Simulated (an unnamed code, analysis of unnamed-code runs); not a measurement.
# monolayer SrBi2O4 with Zr_Sr, part 2 of 3

We look for the structure, spin, formation energy and gap states of neutral Zr_Sr in monolayer SrBi2O4. Model: a cell of 84 host atoms with 1 Sr taken out and 1 Zr put in.

unnamed code; plane-wave PAW DFT, PBE; supercells relaxed in a periodic cell with vacuum, the primitive cell and the final single points with the Coulomb interaction cut along the normal.

So far, gap on the k-mesh (eV): step 4 (band edges against the vacuum level) 2.81.

### Step 5. Relaxing the neutral defect

Level of this step: plane-wave PAW DFT, PBE, fully periodic cell with vacuum; relaxation of a defect in a monolayer at fixed charge, a uniform background where charged (unnamed code).

Atoms start from random displacements, so no symmetry is imposed. The relaxation runs in a plain periodic cell, 20 Å high against 40 Å with the cut-off, with 14 Å between the perfect sheet and its image; that is cheaper, but a defect with a dipole feels the field of its images there.

The input, q0.relax_smeared/input.yaml:

```yaml
crystal:
  lattice:
    - [13.08200768, 0.0, 0.0]
    - [0.0, 13.11665125, 0.0]
    - [0.0, 0.0, 20.0]
  atoms:
    - { symbol: Sr, position: [0.00242364, 0.0, 0.49288587] }
    - { symbol: Sr, position: [0.25759191, 0.16666667, 0.50711413] }
    - { symbol: Bi, position: [0.30631622, 0.0, 0.66113592] }
    - { symbol: Bi, position: [0.1704063, 0.0, 0.34579707] }
    - { symbol: Bi, position: [0.45369933, 0.16666667, 0.33886408] }
    - { symbol: Bi, position: [0.08960925, 0.16666667, 0.65420293] }
    - { symbol: O, position: [0.00416983, 0.0, 0.35077424] }
    - { symbol: O, position: [0.18549413, 0.0, 0.44729106] }
    - { symbol: O, position: [0.34192982, 0.0, 0.56162843] }
    - { symbol: O, position: [0.14099041, 0.0, 0.66143551] }
    - { symbol: O, position: [0.25584572, 0.16666667, 0.64922576] }
    - { symbol: O, position: [0.07452142, 0.16666667, 0.55270894] }
    - { symbol: O, position: [0.41808573, 0.16666667, 0.43837157] }
    - { symbol: O, position: [0.11902514, 0.16666667, 0.33856449] }
    - { symbol: Sr, position: [0.00242364, 0.33333333, 0.49288587] }
    - { symbol: Sr, position: [0.25759191, 0.5, 0.50711413] }
    - { symbol: Bi, position: [0.30631622, 0.33333333, 0.66113592] }
    - { symbol: Bi, position: [0.1704063, 0.33333333, 0.34579707] }
    - { symbol: Bi, position: [0.45369933, 0.5, 0.33886408] }
    - { symbol: Bi, position: [0.08960925, 0.5, 0.65420293] }
    - { symbol: O, position: [0.00416983, 0.33333333, 0.35077424] }
    - { symbol: O, position: [0.18549413, 0.33333333, 0.44729106] }
    - { symbol: O, position: [0.34192982, 0.33333333, 0.56162843] }
    - { symbol: O, position: [0.14099041, 0.33333333, 0.66143551] }
    - { symbol: O, position: [0.25584572, 0.5, 0.64922576] }
    - { symbol: O, position: [0.07452142, 0.5, 0.55270894] }
    - { symbol: O, position: [0.41808573, 0.5, 0.43837157] }
    - { symbol: O, position: [0.11902514, 0.5, 0.33856449] }
    - { symbol: Sr, position: [0.00242364, 0.66666667, 0.49288587] }
    - { symbol: Sr, position: [0.25759191, 0.83333333, 0.50711413] }
    - { symbol: Bi, position: [0.30631622, 0.66666667, 0.66113592] }
    - { symbol: Bi, position: [0.1704063, 0.66666667, 0.34579707] }
    - { symbol: Bi, position: [0.45369933, 0.83333333, 0.33886408] }
    - { symbol: Bi, position: [0.08960925, 0.83333333, 0.65420293] }
    - { symbol: O, position: [0.00416983, 0.66666667, 0.35077424] }
    - { symbol: O, position: [0.18549413, 0.66666667, 0.44729106] }
    - { symbol: O, position: [0.34192982, 0.66666667, 0.56162843] }
    - { symbol: O, position: [0.14099041, 0.66666667, 0.66143551] }
    - { symbol: O, position: [0.25584572, 0.83333333, 0.64922576] }
    - { symbol: O, position: [0.07452142, 0.83333333, 0.55270894] }
    - { symbol: O, position: [0.41808573, 0.83333333, 0.43837157] }
    - { symbol: O, position: [0.11902514, 0.83333333, 0.33856449] }
    - { symbol: Sr, position: [0.50242364, 0.0, 0.49288587] }
    - { symbol: Sr, position: [0.75759191, 0.16666667, 0.50711413] }
    - { symbol: Bi, position: [0.80631622, 0.0, 0.66113592] }
    - { symbol: Bi, position: [0.6704063, 0.0, 0.34579707] }
    - { symbol: Bi, position: [0.95369933, 0.16666667, 0.33886408] }
    - { symbol: Bi, position: [0.58960925, 0.16666667, 0.65420293] }
    - { symbol: O, position: [0.50416983, 0.0, 0.35077424] }
    - { symbol: O, position: [0.68549413, 0.0, 0.44729106] }
    - { symbol: O, position: [0.84192982, 0.0, 0.56162843] }
    - { symbol: O, position: [0.64099041, 0.0, 0.66143551] }
    - { symbol: O, position: [0.75584572, 0.16666667, 0.64922576] }
    - { symbol: O, position: [0.57452142, 0.16666667, 0.55270894] }
    - { symbol: O, position: [0.91808573, 0.16666667, 0.43837157] }
    - { symbol: O, position: [0.61902514, 0.16666667, 0.33856449] }
    - { symbol: Sr, position: [0.50242364, 0.33333333, 0.49288587] }
    - { symbol: Sr, position: [0.75759191, 0.5, 0.50711413] }
    - { symbol: Bi, position: [0.80631622, 0.33333333, 0.66113592] }
    - { symbol: Bi, position: [0.6704063, 0.33333333, 0.34579707] }
    - { symbol: Bi, position: [0.95369933, 0.5, 0.33886408] }
    - { symbol: Bi, position: [0.58960925, 0.5, 0.65420293] }
    - { symbol: O, position: [0.50416983, 0.33333333, 0.35077424] }
    - { symbol: O, position: [0.68549413, 0.33333333, 0.44729106] }
    - { symbol: O, position: [0.84192982, 0.33333333, 0.56162843] }
    - { symbol: O, position: [0.64099041, 0.33333333, 0.66143551] }
    - { symbol: O, position: [0.75584572, 0.5, 0.64922576] }
    - { symbol: O, position: [0.57452142, 0.5, 0.55270894] }
    - { symbol: O, position: [0.91808573, 0.5, 0.43837157] }
    - { symbol: O, position: [0.61902514, 0.5, 0.33856449] }
    - { symbol: Zr, position: [0.50242364, 0.66666667, 0.49288587] }
    - { symbol: Sr, position: [0.75759191, 0.83333333, 0.50711413] }
    - { symbol: Bi, position: [0.80631622, 0.66666667, 0.66113592] }
    - { symbol: Bi, position: [0.6704063, 0.66666667, 0.34579707] }
    - { symbol: Bi, position: [0.95369933, 0.83333333, 0.33886408] }
    - { symbol: Bi, position: [0.58960925, 0.83333333, 0.65420293] }
    - { symbol: O, position: [0.50416983, 0.66666667, 0.35077424] }
    - { symbol: O, position: [0.68549413, 0.66666667, 0.44729106] }
    - { symbol: O, position: [0.84192982, 0.66666667, 0.56162843] }
    - { symbol: O, position: [0.64099041, 0.66666667, 0.66143551] }
    - { symbol: O, position: [0.75584572, 0.83333333, 0.64922576] }
    - { symbol: O, position: [0.57452142, 0.83333333, 0.55270894] }
    - { symbol: O, position: [0.91808573, 0.83333333, 0.43837157] }
    - { symbol: O, position: [0.61902514, 0.83333333, 0.33856449] }
basis:
  ecutwfc: 420
  xc_grid: 2
hamiltonian:
  xc: pbe
kpoints:
  mp_grid: { grid: [1, 1, 1] }
scf:
  occupations: { method: fermi_dirac, width: 0.01 }
  max_iter: 100
output:
  forces: true
relax:
  f_tol: 0.02
  max_steps: 80
  random_displacement: { amplitude: 0.05, seed: 8540 }
```

The run is started by

```sh
$ dft run input.yaml --threads 4 --pin off --max-ram 13189MiB --backend cpu --events-out ev --progress --plain --runs-dir out
```

Numbers of over 12 decimals in the logs are rounded to 6 here.

Log:

```text
[...]
Crystal: 84 atoms, lattice volume = 3431.843 Å³
Basis set: ecut = 420 eV, 67007 PW (Γ), exchange–correlation on 180×180×270 points (8 copies of the dense FFT grid, shifted against one another)
Bands: 469, of which v1, the nominal top of the filled ones, is band 385 counted from 1 (384 counted from 0)
Symmetry: 1 space group operations
k-points: 1
[...]
SCF iter   1: F=—  HF=-367943.303519 eV  |F-HF|=—  |Δ(HF+E_count)|=         —  Δρ=8.37e-3  dr2=5.68e0  ethr=1.77e-3  ⟨swp⟩=8.0  Hψ=2064  notcnv=0  defer=13
[...]
SCF iter  17: F=-367942.935873 eV  HF=-367942.935875 eV  |F-HF|=2.21e-6  |Δ(HF+E_count)|=   7.81e-7  Δρ=1.03e-5  dr2=3.99e-6  ethr=1.30e-9  ⟨swp⟩=4.0  Hψ=1246  notcnv=0
SCF 1 converged in 17 iterations: F = -367942.935873 eV  dr2 = 3.99e-6
[...]
relax step   1: F+E_penalty+E_count = -367942.93587280 eV  Δ(F+E_penalty+E_count) = +0.000e0 eV  max|allowed force component| = 2.272e0 eV/Å  Δτ_max = 0.0000 Å  (17 SCF iters, dr2 threshold 1.00e-5 eV, accepted)
[...]
relax step   2: F+E_penalty+E_count = -367945.40729444 eV  Δ(F+E_penalty+E_count) = -2.471e0 eV  max|allowed force component| = 1.481e0 eV/Å  Δτ_max = 0.1997 Å  (9 SCF iters, dr2 threshold 1.00e-4 eV, accepted)
relax step   3: F+E_penalty+E_count = -367946.65563622 eV  Δ(F+E_penalty+E_count) = -1.248e0 eV  max|allowed force component| = 8.880e-1 eV/Å  Δτ_max = 0.1961 Å  (8 SCF iters, dr2 threshold 1.00e-4 eV, accepted)
relax step   4: F+E_penalty+E_count = -367947.23219894 eV  Δ(F+E_penalty+E_count) = -5.766e-1 eV  max|allowed force component| = 1.019e0 eV/Å  Δτ_max = 0.1982 Å  (12 SCF iters, dr2 threshold 1.00e-4 eV, accepted)
relax step   5: F+E_penalty+E_count = -367947.55250799 eV  Δ(F+E_penalty+E_count) = -3.203e-1 eV  max|allowed force component| = 7.268e-1 eV/Å  Δτ_max = 0.2000 Å  (11 SCF iters, dr2 threshold 1.00e-4 eV, accepted)
relax step   6: F+E_penalty+E_count = -367947.79670737 eV  Δ(F+E_penalty+E_count) = -2.442e-1 eV  max|allowed force component| = 3.822e-1 eV/Å  Δτ_max = 0.1936 Å  (11 SCF iters, dr2 threshold 1.00e-4 eV, accepted)
relax step   7: F+E_penalty+E_count = -367947.91018287 eV  Δ(F+E_penalty+E_count) = -1.135e-1 eV  max|allowed force component| = 4.515e-1 eV/Å  Δτ_max = 0.2000 Å  (11 SCF iters, dr2 threshold 4.04e-5 eV, accepted)
relax step   8: F+E_penalty+E_count = -367948.02141076 eV  Δ(F+E_penalty+E_count) = -1.112e-1 eV  max|allowed force component| = 2.524e-1 eV/Å  Δτ_max = 0.1973 Å  (9 SCF iters, dr2 threshold 5.64e-5 eV, accepted)
relax step   9: F+E_penalty+E_count = -367948.09610120 eV  Δ(F+E_penalty+E_count) = -7.469e-2 eV  max|allowed force component| = 1.582e-1 eV/Å  Δτ_max = 0.2000 Å  (10 SCF iters, dr2 threshold 1.99e-5 eV, accepted)
relax step  10: F+E_penalty+E_count = -367947.97039079 eV  Δ(F+E_penalty+E_count) = +1.257e-1 eV  max|allowed force component| = 4.460e-1 eV/Å  Δτ_max = 0.2000 Å  (8 SCF iters, dr2 threshold 7.83e-6 eV, rejected (line search))
relax step  11: F+E_penalty+E_count = -367948.11285383 eV  Δ(F+E_penalty+E_count) = -1.675e-2 eV  max|allowed force component| = 2.379e-1 eV/Å  Δτ_max = 0.0957 Å  (19 SCF iters, accepted)
relax step  12: F+E_penalty+E_count = -367948.12547820 eV  Δ(F+E_penalty+E_count) = -1.262e-2 eV  max|allowed force component| = 1.062e-1 eV/Å  Δτ_max = 0.0362 Å  (12 SCF iters, dr2 threshold 2.23e-5 eV, accepted)
relax step  13: F+E_penalty+E_count = -367948.13185937 eV  Δ(F+E_penalty+E_count) = -6.381e-3 eV  max|allowed force component| = 1.006e-1 eV/Å  Δτ_max = 0.0331 Å  (11 SCF iters, dr2 threshold 2.25e-6 eV, accepted)
relax step  14: F+E_penalty+E_count = -367948.05705529 eV  Δ(F+E_penalty+E_count) = +7.480e-2 eV  max|allowed force component| = 2.848e-1 eV/Å  Δτ_max = 0.0883 Å  (9 SCF iters, dr2 threshold 2.02e-6 eV, rejected (line search))
relax step  15: F+E_penalty+E_count = -367948.14104631 eV  Δ(F+E_penalty+E_count) = -9.187e-3 eV  max|allowed force component| = 1.123e-1 eV/Å  Δτ_max = 0.0233 Å  (12 SCF iters, accepted)
relax step  16: F+E_penalty+E_count = -367948.14241544 eV  Δ(F+E_penalty+E_count) = -1.369e-3 eV  max|allowed force component| = 8.583e-2 eV/Å  Δτ_max = 0.0305 Å  (6 SCF iters, dr2 threshold 1.13e-5 eV, accepted)
relax step  17: F+E_penalty+E_count = -367948.14454862 eV  Δ(F+E_penalty+E_count) = -2.133e-3 eV  max|allowed force component| = 7.049e-2 eV/Å  Δτ_max = 0.0260 Å  (8 SCF iters, dr2 threshold 4.30e-6 eV, accepted)
relax step  18: F+E_penalty+E_count = -367948.14928261 eV  Δ(F+E_penalty+E_count) = -4.734e-3 eV  max|allowed force component| = 5.864e-2 eV/Å  Δτ_max = 0.0135 Å  (6 SCF iters, dr2 threshold 2.90e-6 eV, accepted)
relax step  19: F+E_penalty+E_count = -367948.15219601 eV  Δ(F+E_penalty+E_count) = -2.913e-3 eV  max|allowed force component| = 5.494e-2 eV/Å  Δτ_max = 0.0189 Å  (7 SCF iters, dr2 threshold 2.32e-6 eV, accepted)
relax step  20: F+E_penalty+E_count = -367948.15510872 eV  Δ(F+E_penalty+E_count) = -2.913e-3 eV  max|allowed force component| = 7.178e-2 eV/Å  Δτ_max = 0.0282 Å  (7 SCF iters, dr2 threshold 2.09e-6 eV, accepted)
relax step  21: F+E_penalty+E_count = -367948.16256447 eV  Δ(F+E_penalty+E_count) = -7.456e-3 eV  max|allowed force component| = 1.341e-1 eV/Å  Δτ_max = 0.0542 Å  (7 SCF iters, dr2 threshold 4.52e-6 eV, accepted)
relax step  22: F+E_penalty+E_count = -367948.13665985 eV  Δ(F+E_penalty+E_count) = +2.590e-2 eV  max|allowed force component| = 4.901e-1 eV/Å  Δτ_max = 0.1954 Å  (8 SCF iters, dr2 threshold 1.80e-5 eV, rejected (line search))
relax step  23: F+E_penalty+E_count = -367948.19962501 eV  Δ(F+E_penalty+E_count) = -3.706e-2 eV  max|allowed force component| = 1.752e-1 eV/Å  Δτ_max = 0.0939 Å  (11 SCF iters, accepted)
relax step  24: F+E_penalty+E_count = -367948.23813064 eV  Δ(F+E_penalty+E_count) = -3.851e-2 eV  max|allowed force component| = 4.238e-1 eV/Å  Δτ_max = 0.0954 Å  (7 SCF iters, dr2 threshold 3.07e-5 eV, accepted)
relax step  25: F+E_penalty+E_count = -367948.26722492 eV  Δ(F+E_penalty+E_count) = -2.909e-2 eV  max|allowed force component| = 4.555e-1 eV/Å  Δτ_max = 0.1458 Å  (6 SCF iters, dr2 threshold 1.00e-4 eV, accepted)
relax step  26: F+E_penalty+E_count = -367948.31157358 eV  Δ(F+E_penalty+E_count) = -4.435e-2 eV  max|allowed force component| = 3.610e-1 eV/Å  Δτ_max = 0.0786 Å  (6 SCF iters, dr2 threshold 1.00e-4 eV, accepted)
relax step  27: F+E_penalty+E_count = -367948.27055980 eV  Δ(F+E_penalty+E_count) = +4.101e-2 eV  max|allowed force component| = 5.664e-1 eV/Å  Δτ_max = 0.2000 Å  (7 SCF iters, dr2 threshold 8.18e-5 eV, rejected (line search))
relax step  28: F+E_penalty+E_count = -367948.37451745 eV  Δ(F+E_penalty+E_count) = -6.294e-2 eV  max|allowed force component| = 1.042e-1 eV/Å  Δτ_max = 0.0980 Å  (10 SCF iters, accepted)
relax step  29: F+E_penalty+E_count = -367948.39701623 eV  Δ(F+E_penalty+E_count) = -2.250e-2 eV  max|allowed force component| = 1.143e-1 eV/Å  Δτ_max = 0.1000 Å  (8 SCF iters, dr2 threshold 9.03e-7 eV, accepted)
relax step  30: F+E_penalty+E_count = -367948.42801556 eV  Δ(F+E_penalty+E_count) = -3.100e-2 eV  max|allowed force component| = 1.434e-1 eV/Å  Δτ_max = 0.1431 Å  (8 SCF iters, dr2 threshold 1.09e-6 eV, accepted)
relax step  31: F+E_penalty+E_count = -367948.45943119 eV  Δ(F+E_penalty+E_count) = -3.142e-2 eV  max|allowed force component| = 1.454e-1 eV/Å  Δτ_max = 0.1985 Å  (7 SCF iters, dr2 threshold 2.06e-5 eV, accepted)
relax step  32: F+E_penalty+E_count = -367948.46845073 eV  Δ(F+E_penalty+E_count) = -9.020e-3 eV  max|allowed force component| = 1.798e-1 eV/Å  Δτ_max = 0.0654 Å  (6 SCF iters, dr2 threshold 2.12e-5 eV, accepted)
relax step  33: F+E_penalty+E_count = -367948.47972892 eV  Δ(F+E_penalty+E_count) = -1.128e-2 eV  max|allowed force component| = 1.028e-1 eV/Å  Δτ_max = 0.0524 Å  (6 SCF iters, dr2 threshold 3.23e-5 eV, accepted)
relax step  34: F+E_penalty+E_count = -367948.48023818 eV  Δ(F+E_penalty+E_count) = -5.093e-4 eV  max|allowed force component| = 1.592e-1 eV/Å  Δτ_max = 0.2000 Å  (8 SCF iters, dr2 threshold 3.45e-6 eV, accepted)
relax step  35: F+E_penalty+E_count = -367948.49308603 eV  Δ(F+E_penalty+E_count) = -1.285e-2 eV  max|allowed force component| = 5.149e-2 eV/Å  Δτ_max = 0.0684 Å  (7 SCF iters, dr2 threshold 8.29e-6 eV, accepted)
relax step  36: F+E_penalty+E_count = -367948.49464287 eV  Δ(F+E_penalty+E_count) = -1.557e-3 eV  max|allowed force component| = 2.304e-2 eV/Å  Δτ_max = 0.0181 Å  (7 SCF iters, accepted)
relax step  37: F+E_penalty+E_count = -367948.49125234 eV  Δ(F+E_penalty+E_count) = +3.391e-3 eV  max|allowed force component| = 9.821e-2 eV/Å  Δτ_max = 0.1810 Å  (9 SCF iters, rejected (line search))
relax step  38: F+E_penalty+E_count = -367948.49707661 eV  Δ(F+E_penalty+E_count) = -2.434e-3 eV  max|allowed force component| = 1.561e-2 eV/Å  Δτ_max = 0.0881 Å  (9 SCF iters, accepted)
relax step  39: F+E_penalty+E_count = -367948.49743440 eV  Δ(F+E_penalty+E_count) = -3.578e-4 eV  max|allowed force component| = 2.025e-2 eV/Å  Δτ_max = 0.0273 Å  (7 SCF iters, accepted)
[...]
relax step  40: F+E_penalty+E_count = -367948.49774024 eV  Δ(F+E_penalty+E_count) = -3.058e-4 eV  max|allowed force component| = 1.624e-2 eV/Å  Δτ_max = 0.0227 Å  (7 SCF iters, accepted)
SCF converged after 7 iterations
Free energy (F): -367948.497740 eV
[...]
Internal energy: -367948.497740 eV  (E = F + TS)
E sigma→0 (E₀):  -367948.497740 eV
Fermi energy:    2.906468 eV
[...]
--- Forces (eV/Å), atoms counted from 1 ---
  atom   1  Sr    -0.00176650     0.00073483     0.00458184
  atom   2  Sr    -0.00296247    -0.00012652    -0.00054431
  [... 24 atoms left out ...]
  atom  27  O     -0.00142790    -0.00026750     0.00249669
  [... 5 atoms left out ...]
  atom  33  Bi    -0.00106616     0.00357585    -0.00095778
  [... 3 atoms left out ...]
  atom  37  O      0.00126907     0.00190584     0.00303020
  [... 3 atoms left out ...]
  atom  41  O     -0.00308038     0.00257941     0.00228971
  [... 26 atoms left out ...]
  atom  68  O     -0.00245370     0.00267215    -0.00251320
  [... 2 atoms left out ...]
  atom  71  Zr     0.00981491    -0.00351900     0.00391385
  [... 2 atoms left out ...]
  atom  74  Bi     0.00087816    -0.00071402     0.00121553
  [... 2 atoms left out ...]
  atom  77  O      0.00353084    -0.00059391    -0.00188878
  atom  78  O     -0.00553026    -0.00074418    -0.00181769
  [... 3 atoms left out ...]
  atom  82  O      0.00477457     0.00245510     0.00250191
  [... 2 atoms left out ...]
  max |Σ_I F_I| component: 4.69e-5 eV/Å
--- Relaxed structure (40 steps of the walk, 35 accepted, 0 SCFs on fresh bases) ---
  F+E_penalty+E_count = -367948.49774024 eV   max|allowed force component| = 1.624e-2 eV/Å
  atoms:
    - { symbol: Sr, position: [0.003906, 0.002252, 0.493498] }
    - { symbol: Sr, position: [0.258301, 0.168513, 0.507827] }
    [... 24 atoms left out ...]
    - { symbol: O, position: [0.435976, 0.536675, 0.441031] }
    [... 5 atoms left out ...]
    - { symbol: Bi, position: [0.456270, 0.825838, 0.342538] }
    [... 3 atoms left out ...]
    - { symbol: O, position: [0.369682, 0.664795, 0.556941] }
    [... 3 atoms left out ...]
    - { symbol: O, position: [0.435489, 0.784144, 0.441619] }
    [... 26 atoms left out ...]
    - { symbol: O, position: [0.568372, 0.534490, 0.554323] }
    [... 2 atoms left out ...]
    - { symbol: Zr, position: [0.504026, 0.661889, 0.500837] }
    [... 2 atoms left out ...]
    - { symbol: Bi, position: [0.667265, 0.664834, 0.342613] }
    [... 2 atoms left out ...]
    - { symbol: O, position: [0.508185, 0.665951, 0.314360] }
    - { symbol: O, position: [0.644621, 0.662263, 0.445089] }
    [... 3 atoms left out ...]
    - { symbol: O, position: [0.569776, 0.778764, 0.557456] }
    [... 2 atoms left out ...]
```

It took 24 min on 4 threads of Arm Neoverse V1, shared host; peak memory 4.3 GiB; 1.5 h of CPU time.

In the next tables energies count from the displaced start, and moves from the positions in the input.

Step by step (22 of 40):

```tsv
step	energy less that of the first step (eV)	largest force component (eV/Å)
1	0.0000	2.2722
3	-3.7198	0.8880
5	-4.6166	0.7268
7	-4.9743	0.4515
8	-5.0855	0.2524
10	-5.0345	0.4460
12	-5.1896	0.1062
14	-5.1212	0.2848
16	-5.2065	0.0858
18	-5.2134	0.0586
20	-5.2192	0.0718
21	-5.2267	0.1341
23	-5.2638	0.1752
25	-5.3314	0.4555
27	-5.3347	0.5664
29	-5.4611	0.1143
31	-5.5236	0.1454
33	-5.5439	0.1028
34	-5.5444	0.1592
36	-5.5588	0.0230
38	-5.5612	0.0156
40	-5.5619	0.0162
```

Relaxation steps 10, 14, 22, 27, 37 were tried and not accepted.

The atoms that moved most (Å, from the sites as typed, ahead of the random displacement):

```tsv
atom	dx	dy	dz	length
O38	-1.042	0.012	-0.554	1.180
O77	0.052	-0.010	-0.730	0.732
O82	-0.062	-0.717	0.093	0.725
O41	0.227	-0.646	0.063	0.688
O52	-0.151	0.043	-0.542	0.565
O78	-0.535	-0.059	-0.046	0.540
O27	0.234	0.480	0.052	0.536
O80	0.129	-0.013	0.513	0.529
```

The atoms nearest to the centre after the run:

```tsv
atom	distance (Å)
Zr71	0.257
O41	1.993
O78	2.084
O27	2.125
O37	2.184
O82	2.211
O68	2.351
O77	3.488
```

All neutral relaxations:

```tsv
moment (μB)	filling	outcome	structures computed	largest displacement from the input (Å)	added thickness (Å)	time
0	fixed	not converged	-	-	-	4.5 min
0	smeared	converged	40	1.18	1.00	24 min
```

With the common shift of the atoms taken out, the largest displacement is 1.18 Å, and the sheet with its defect is 1.00 Å thicker than the perfect one.

(Continued in part 3 of 3.)

[Logs are printed without paths, hosts, clocks, repeated set-up lines and the standing remarks that a program may print on its own settings, such as how far it seeks lower states.]

[Hosts, paths, dates, database ids (printed as entryN), source tags and the programs' standing remarks are cut or masked in the printed files.]

[Maps of the electrostatic potential energy from the unnamed code leave out the sawtooth potential of an applied field or a dipole correction, so their vacuum need not be flat.]
